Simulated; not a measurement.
# O_i (6-fold void) (−2) in a 96-atom cell of TiO2 (Pbcn)

Aim: the structure, spin and electronic states of O_i (6-fold void) in TiO2 (Pbcn) with charge −2. The model is a cell of 96 host atoms with 1 O put in.

Main program and level: unnamed code; plane-wave PAW DFT, r2SCAN and PBEsol; relaxation and single points of a defect supercell at fixed charge in a uniform background.

**1. The structure**

The cell holds 97 atoms: 32 Ti and 65 O. Cell: a = 9.092 Å, b = 11.028 Å, c = 9.789 Å, α = 90.0°, β = 90.0°, γ = 90.0°. It derives from TiO2 (space group Pbcn). Nearest the centre at fractional (0.000, 0.309, 0.375): O97 at 0.00 Å, O57 at 1.97 Å, O12 at 1.97 Å, O55 at 1.97 Å, O6 at 1.97 Å, O65 at 2.04 Å, O8 at 2.04 Å, Ti1 at 2.30 Å. The cell carries charge −2.

The host's dielectric constants go in as inputs: (8.12, 6.56, 7.66) for the electrons alone, (96.87, 32.60, 88.34) with the ions, computed on the host (DFPT, PBEsol, on the r2SCAN cell), and a cell off the functional's own equilibrium shifts the ionic part.

The cell's shortest repeat is 9.1 Å.

Spin is on, and the cell's moment is fixed at 2 μB.

**2. Geometry, r2SCAN**

Each atom starts 0.05 Å or so off its site in a random direction: a symmetric start keeps its symmetry, and would miss off-centre moves and Jahn–Teller distortions. Forces are taken at one point at (¼, ¼, ¼). The cell holds 2 electrons more than the neutral one, with a uniform background that keeps it neutral on the whole. The moment is locked at 2 μB to get this spin state; other moments, where tried, are runs of their own.

Contents of qm2_M2.relax/input.yaml:

```yaml
crystal:
  lattice:
    - [9.09218302, 0.0, 0.0]
    - [0.0, 11.02768453, 0.0]
    - [0.0, 0.0, 9.78927108]
  atoms:
    - { symbol: Ti, position: [0.25, 0.33790859, 0.375] }
    - { symbol: Ti, position: [0.0, 0.41209141, 0.125] }
    - { symbol: Ti, position: [0.25, 0.16209141, 0.125] }
    - { symbol: Ti, position: [0.0, 0.08790859, 0.375] }
    - { symbol: O, position: [0.36443559, 0.30908112, 0.04041709] }
    - { symbol: O, position: [0.11443559, 0.44091888, 0.45958291] }
    - { symbol: O, position: [0.38556441, 0.44091888, 0.29041709] }
    - { symbol: O, position: [0.13556441, 0.30908112, 0.20958291] }
    - { symbol: O, position: [0.36443559, 0.19091888, 0.29041709] }
    - { symbol: O, position: [0.11443559, 0.05908112, 0.20958291] }
[... 1 atom line left out ...]
    - { symbol: O, position: [0.13556441, 0.19091888, 0.45958291] }
[... 1 atom line left out ...]
    - { symbol: Ti, position: [0.0, 0.41209141, 0.625] }
    - { symbol: Ti, position: [0.25, 0.16209141, 0.625] }
[... 1 atom line left out ...]
    - { symbol: O, position: [0.36443559, 0.30908112, 0.54041709] }
    - { symbol: O, position: [0.11443559, 0.44091888, 0.95958291] }
[... 1 atom line left out ...]
    - { symbol: O, position: [0.13556441, 0.30908112, 0.70958291] }
[... 1 atom line left out ...]
    - { symbol: O, position: [0.11443559, 0.05908112, 0.70958291] }
    - { symbol: O, position: [0.38556441, 0.05908112, 0.54041709] }
    - { symbol: O, position: [0.13556441, 0.19091888, 0.95958291] }
[... 3 atom lines left out ...]
    - { symbol: Ti, position: [0.0, 0.58790859, 0.375] }
[... 1 atom line left out ...]
    - { symbol: O, position: [0.11443559, 0.94091888, 0.45958291] }
[... 3 atom lines left out ...]
    - { symbol: O, position: [0.11443559, 0.55908112, 0.20958291] }
[... 1 atom line left out ...]
    - { symbol: O, position: [0.13556441, 0.69091888, 0.45958291] }
[... 9 atom lines left out ...]
    - { symbol: O, position: [0.11443559, 0.55908112, 0.70958291] }
[... 2 atom lines left out ...]
    - { symbol: Ti, position: [0.75, 0.33790859, 0.375] }
[... 1 atom line left out ...]
    - { symbol: Ti, position: [0.75, 0.16209141, 0.125] }
[... 1 atom line left out ...]
    - { symbol: O, position: [0.86443559, 0.30908112, 0.04041709] }
    - { symbol: O, position: [0.61443559, 0.44091888, 0.45958291] }
    - { symbol: O, position: [0.88556441, 0.44091888, 0.29041709] }
    - { symbol: O, position: [0.63556441, 0.30908112, 0.20958291] }
    - { symbol: O, position: [0.86443559, 0.19091888, 0.29041709] }
    - { symbol: O, position: [0.61443559, 0.05908112, 0.20958291] }
    - { symbol: O, position: [0.88556441, 0.05908112, 0.04041709] }
    - { symbol: O, position: [0.63556441, 0.19091888, 0.45958291] }
[... 2 atom lines left out ...]
    - { symbol: Ti, position: [0.75, 0.16209141, 0.625] }
[... 1 atom line left out ...]
    - { symbol: O, position: [0.86443559, 0.30908112, 0.54041709] }
[... 1 atom line left out ...]
    - { symbol: O, position: [0.88556441, 0.44091888, 0.79041709] }
    - { symbol: O, position: [0.63556441, 0.30908112, 0.70958291] }
    - { symbol: O, position: [0.86443559, 0.19091888, 0.79041709] }
[... 1 atom line left out ...]
    - { symbol: O, position: [0.88556441, 0.05908112, 0.54041709] }
[... 7 atom lines left out ...]
    - { symbol: O, position: [0.88556441, 0.94091888, 0.29041709] }
[... 1 atom line left out ...]
    - { symbol: O, position: [0.86443559, 0.69091888, 0.29041709] }
[... 1 atom line left out ...]
    - { symbol: O, position: [0.88556441, 0.55908112, 0.04041709] }
[... 11 atom lines left out ...]
    - { symbol: O, position: [0.88556441, 0.55908112, 0.54041709] }
[... 1 atom line left out ...]
    - { symbol: O, position: [0.0, 0.308589, 0.375] }
  host:
    repeats: [2, 2, 2]
    atoms:
      - { symbol: Ti, position: [0.5, 0.67581718, 0.75] }
      - { symbol: Ti, position: [0.0, 0.82418282, 0.25] }
      # ... 10 more atoms of the perfect host
total_charge: -2
basis:
  ecutwfc: 500
  xc_grid: 2
hamiltonian:
  xc: r2scan
  pseudopotentials: { kind: paw, paw: { folder: soft_1 } }
kpoints:
  mp_grid: { grid: [1, 1, 1], shift: [0.25, 0.25, 0.25] }
magnetization:
  spin_polarized: true
  initial_magnetization: 2
  spin_locking: { lock_magnetization: hard }
scf:
  occupations: { method: fixed }
  max_iter: 60
output:
  forces: true
  charged_corrections:
    epsilon: [8.12, 6.56, 7.66]
    static_epsilon: [96.87, 32.6, 88.34]
    defect_position: [0.0, 0.308589, 0.375]
relax:
  f_tol: 0.02
  max_steps: 80
  random_displacement: { amplitude: 0.05, seed: 3312 }
checkpoint:
  write: "../qm2_M2.relax.run"
  compress: false
  write_wavefunctions: true
  write_every: 100000
```

On the command line:

```console
$ dft run input.yaml --threads 32 --pin off --max-ram 56524MiB --backend cuda --events-out ev --progress --plain --runs-dir out --max-vram 78GiB
```

Numbers of over 12 decimals in the logs are rounded to 6 here.

Output:

```text
[... repeated set-up lines and file paths are left out, and long positions are rounded to six places ...]
Warning: This run holds its total moment fixed (magnetization.spin_locking.lock_magnetization: hard) and mixes its density by anderson or broyden (scf.mixing.algorithm, typed or taken by auto). [...]
Engine: dft, aarch64-unknown-linux-gnu
Pseudopotentials: kind: paw
Pseudopotential: Ti, paw, valence charge 12, recommended cutoff 500 eV (meta_gga), soft_1/Ti.paw
Pseudopotential: O, paw, valence charge 6, recommended cutoff 500 eV (meta_gga), soft_1/O.paw
Functional definition: r2SCAN
  parameter k0 = 0.174
  parameter k1 = 0.065
  parameter a1 = 4.9479
  exchange = r2scan_x(k0 = k0, k1 = k1, a1 = a1)
  correlation = r2scan_c
[...]
Crystal: 97 atoms, lattice volume = 981.528 Å³
Basis set: ecut = 500 eV, 24899 PW (Γ), exchange–correlation on 144×162×144 points (8 copies of the dense FFT grid, shifted against one another)
Bands: 486, of which v1, the nominal top of the filled ones, is band 388 counted from 1 (387 counted from 0)
Symmetry: 1 space group operations
k-points: 1
Non-local potential: Ti, projectors of the file, l = 0: 3, l = 1: 2, l = 2: 3, l = 3: 1
Non-local potential: O, projectors of the file, l = 0: 2, l = 1: 2, l = 2: 1
PAW form: soft (Blöchl's): semilocal exchange-correlation on the pseudo side does not see the compensation charge
PAW frozen core: Ti, regenerated for the run's functional (the file was generated under x = pbe(κ = 0.804, μ = 0.219515), c = pbe(β = 0.066725))
PAW frozen core: O, regenerated for the run's functional (the file was generated under x = pbe(κ = 0.804, μ = 0.219515), c = pbe(β = 0.066725))
PAW one-centre angular grid: Ti, 590 points (default); XC on 160 Gauss nodes
PAW one-centre angular grid: O, 302 points (default); XC on 160 Gauss nodes
Initial density: superposition of atomic densities (chi_scale 0.1, normalization cell, long waves kept (reshape's long-wave potential 0.24 eV rms))
Starting moments: Σ|m| = 2 μB on 97 of 97 sites
Initial wavefunctions: pseudopotential atomic-orbital guess
[...]
Functional: x = r2scan, c = r2scan; τ floored in thin density (d = 2e-4 eV/Å³)
SCF iter   1: F=—  HF=-117216.291545 eV  |F-HF|=—  |Δ(HF+E_count)|=         —  Δρ=5.18e-2 (↑4.94e-2 ↓5.18e-2)  dr2=1.82e2  dr2_τ=3.18e0  dr2_m=9.61e-2  M=2.000 μB ∫|m|=2.026 μB  β_m=1.20  ethr=3.10e-3  ⟨swp⟩=3.0  Hψ=2654  notcnv=0  defer=164
preconditioner: auto → Resta (q_TF=auto, 2.624 Å⁻¹)  ε∞=7.1  [insulator: Δε(μ)=0.014 eV  Ē_g=10.952 eV  n_scr=286 (ndim 8)  ℏωp=27.0 eV  f_vac=0.000  ε∞_Penn≈7.1]
spin=Collinear: Resta preconditioning applied to the charge; magnetization (m = ρ↑ − ρ↓) channel mixes plain (no charge-response kernel on spin).
SCF iter   2: F=—  HF=-117215.618508 eV  |F-HF|=—  |Δ(HF+E_count)|=   6.73e-1  Δρ=3.73e-2 (↑3.73e-2 ↓3.14e-2)  dr2=4.48e1  dr2_τ=1.46e0  dr2_m=4.59e-1  M=2.000 μB ∫|m|=2.197 μB  β_m=1.20  ethr=3.10e-3  ⟨swp⟩=3.5  Hψ=1968  notcnv=0  defer=184  κ⁻¹=1.0e0(r=1)
[...]
SCF iter  19: F=-117216.052862 eV  HF=-117216.052861 eV  |F-HF|=1.59e-6  |Δ(HF+E_count)|=   8.41e-6  Δρ=1.86e-5 (↑1.86e-5 ↓1.58e-5)  dr2=6.26e-6  dr2_τ=5.26e-8  dr2_m=1.26e-7  M=2.000 μB ∫|m|=3.082 μB  ethr=1.29e-9  ⟨swp⟩=4.0  Hψ=2716  notcnv=0
SCF 1 converged in 19 iterations: F = -117216.052862 eV  dr2 = 6.26e-6
  greatest PAW one-centre occupation: 1.000 electrons in one spin orbital (limit 2), on the Ti atom at site 27 (counted from 0), in its partial waves of l = 1
relax step   1: F+E_penalty+E_count = -117216.05286248 eV  Δ(F+E_penalty+E_count) = +0.000e0 eV  max|allowed force component| = 3.984e0 eV/Å  Δτ_max = 0.0000 Å  (19 SCF iters, dr2 threshold 1.00e-5 eV, accepted)
[... the SCF cycles and remarks between the steps are left out from here to the last step ...]
relax step   6: F+E_penalty+E_count = -117222.12037981 eV  Δ(F+E_penalty+E_count) = -7.247e-2 eV  max|allowed force component| = 1.975e-1 eV/Å  Δτ_max = 0.0303 Å  (7 SCF iters, dr2 threshold 1.00e-4 eV, accepted)
relax step  11: F+E_penalty+E_count = -117222.24608223 eV  Δ(F+E_penalty+E_count) = -2.327e-2 eV  max|allowed force component| = 2.019e-1 eV/Å  Δτ_max = 0.2000 Å  (12 SCF iters, dr2 threshold 7.38e-7 eV, accepted)
relax step  16: F+E_penalty+E_count = -117222.42035041 eV  Δ(F+E_penalty+E_count) = -3.232e-2 eV  max|allowed force component| = 1.125e-1 eV/Å  Δτ_max = 0.0715 Å  (9 SCF iters, dr2 threshold 1.81e-5 eV, accepted)
[...]
SCF 19 converged in 11 iterations: F = -117222.413715 eV  dr2 = 1.10e-6
[...]
relax step  21: F+E_penalty+E_count = -117222.43181200 eV  Δ(F+E_penalty+E_count) = -1.295e-3 eV  max|allowed force component| = 4.350e-2 eV/Å  Δτ_max = 0.0069 Å  (10 SCF iters, accepted)
[...]
SCF 24 converged in 10 iterations: F = -117222.434410 eV  dr2 = 2.78e-8
[...]
- { symbol: Ti, position: [0.002999, 0.584186, 0.880871] }
    - { symbol: O, position: [0.365945, 0.809741, 0.541370] }
    - { symbol: O, position: [0.114384, 0.941159, 0.960211] }
    - { symbol: O, position: [0.385342, 0.939539, 0.789792] }
    - { symbol: O, position: [0.136053, 0.810772, 0.709761] }
    - { symbol: O, position: [0.365108, 0.691812, 0.791269] }
    - { symbol: O, position: [0.117075, 0.559716, 0.711864] }
    - { symbol: O, position: [0.387367, 0.560676, 0.541863] }
    - { symbol: O, position: [0.136062, 0.690913, 0.960625] }
    - { symbol: Ti, position: [0.765923, 0.320335, 0.369577] }
    - { symbol: Ti, position: [0.501484, 0.413439, 0.125960] }
    - { symbol: Ti, position: [0.740656, 0.163494, 0.116631] }
    - { symbol: Ti, position: [0.500082, 0.087306, 0.377333] }
    - { symbol: O, position: [0.862830, 0.306719, 0.039165] }
    - { symbol: O, position: [0.617347, 0.442832, 0.460978] }
    - { symbol: O, position: [0.873767, 0.461344, 0.290264] }
    - { symbol: O, position: [0.637773, 0.310086, 0.205707] }
    - { symbol: O, position: [0.806243, 0.144895, 0.304990] }
    - { symbol: O, position: [0.597454, 0.058223, 0.201600] }
    - { symbol: O, position: [0.884873, 0.059254, 0.041764] }
    - { symbol: O, position: [0.624408, 0.195326, 0.469932] }
    - { symbol: Ti, position: [0.751735, 0.340571, 0.874892] }
    - { symbol: Ti, position: [0.508834, 0.414138, 0.619262] }
    - { symbol: Ti, position: [0.748663, 0.163072, 0.628165] }
    - { symbol: Ti, position: [0.493854, 0.085844, 0.873587] }
    - { symbol: O, position: [0.864602, 0.310131, 0.546114] }
    - { symbol: O, position: [0.616943, 0.442812, 0.960446] }
    - { symbol: O, position: [0.886425, 0.441703, 0.790955] }
    - { symbol: O, position: [0.636957, 0.310263, 0.712234] }
    - { symbol: O, position: [0.864814, 0.191143, 0.793154] }
    - { symbol: O, position: [0.614537, 0.057613, 0.710526] }
    - { symbol: O, position: [0.888537, 0.062535, 0.544446] }
    - { symbol: O, position: [0.631342, 0.189016, 0.954403] }
    - { symbol: Ti, position: [0.752742, 0.837276, 0.376188] }
    - { symbol: Ti, position: [0.500014, 0.912218, 0.127993] }
    - { symbol: Ti, position: [0.750859, 0.662012, 0.124058] }
    - { symbol: Ti, position: [0.506632, 0.585078, 0.378345] }
    - { symbol: O, position: [0.865932, 0.809767, 0.041357] }
    - { symbol: O, position: [0.616179, 0.942644, 0.459358] }
    - { symbol: O, position: [0.890892, 0.936971, 0.292443] }
    - { symbol: O, position: [0.636137, 0.810146, 0.210851] }
    - { symbol: O, position: [0.866101, 0.697438, 0.290191] }
    - { symbol: O, position: [0.614425, 0.562508, 0.208820] }
    - { symbol: O, position: [0.885999, 0.557541, 0.042276] }
    - { symbol: O, position: [0.639211, 0.692373, 0.461234] }
    - { symbol: Ti, position: [0.750992, 0.838563, 0.876233] }
    - { symbol: Ti, position: [0.501300, 0.912664, 0.624937] }
    - { symbol: Ti, position: [0.754453, 0.663539, 0.628844] }
    - { symbol: Ti, position: [0.498480, 0.586960, 0.874159] }
    - { symbol: O, position: [0.866341, 0.811299, 0.542538] }
    - { symbol: O, position: [0.613983, 0.939036, 0.960456] }
    - { symbol: O, position: [0.886065, 0.941516, 0.791379] }
    - { symbol: O, position: [0.637322, 0.809593, 0.710314] }
    - { symbol: O, position: [0.866328, 0.690434, 0.793286] }
    - { symbol: O, position: [0.616997, 0.560680, 0.711167] }
    - { symbol: O, position: [0.889370, 0.561843, 0.543502] }
    - { symbol: O, position: [0.636580, 0.690963, 0.960759] }
    - { symbol: O, position: [-0.041492, 0.264163, 0.288865] }
```

Elapsed: 37 s, on 1 × NVIDIA GB200 with 32 threads of Arm Neoverse V2, shared host; peak memory 3 GiB.

Relaxation path (22 of 24):

```
step  energy less that of the first step (eV)  largest force component (eV/Å)
   1                                   0.0000                          3.9843
   2                                  -4.1194                          2.5501
   3                                  -5.5394                          0.7201
   4                                  -5.8189                          0.4382
   5                                  -5.9950                          0.6900
   6                                  -6.0675                          0.1975
   8                                  -6.1322                          0.1416
   9                                  -6.1403                          0.2396
  10                                  -6.1699                          0.0807
  11                                  -6.1932                          0.2019
  12                                  -6.2282                          0.3284
  13                                  -6.2463                          0.5352
  14                                  -6.3028                          0.2730
  15                                  -6.3352                          0.2638
  16                                  -6.3675                          0.1125
  17                                  -6.3550                          0.3311
  19                                  -6.3609                          0.2217
  20                                  -6.3777                          0.0430
  21                                  -6.3789                          0.0435
  22                                  -6.3803                          0.0526
  23                                  -6.3811                          0.0263
  24                                  -6.3815                          0.0171
```

Relaxation steps 17, 19 were tried and not accepted.

The atoms that moved most (Å, from the sites as typed, ahead of the random displacement):

```
atom      dx      dy      dz  length
 O97  -0.376  -0.489  -0.844   1.046
 O57  -0.528  -0.507   0.142   0.746
  O8   0.294   0.152  -0.108   0.348
 O55  -0.106   0.226  -0.002   0.249
Ti49   0.146  -0.193  -0.054   0.248
 Ti2  -0.043  -0.083   0.152   0.178
 O58  -0.153  -0.009  -0.079   0.173
 O60  -0.100   0.049   0.101   0.150
```

The largest force component ends at 0.0171 eV/Å, within the tolerance of 0.02 eV/Å. The energy fell by 6.38 eV, counted from the randomly displaced start.

Neighbours of O97 at the end:

```
atom  distance (Å)
 O57         1.916
Ti49         2.018
 Ti4         2.041
 Ti2         2.148
  O8         2.195
 O55         2.307
 O12         2.518
 O53         2.637
```

(Continued in part 2 of 2.)

[Logs are printed without paths, hosts, clocks, repeated set-up lines and the standing remarks that a program may print on its own settings, such as how far it seeks lower states.]

[Hosts, paths, dates, database ids (printed as entryN), source tags and the programs' standing remarks are cut or masked in the printed files.]

[A defect's name tells the site on which it was built; relaxed atoms can leave that site.]

[For some hosts the program warned that the k-mesh of the response run may be too coarse for force constants and the static dielectric constant; such warnings are not shown here.]
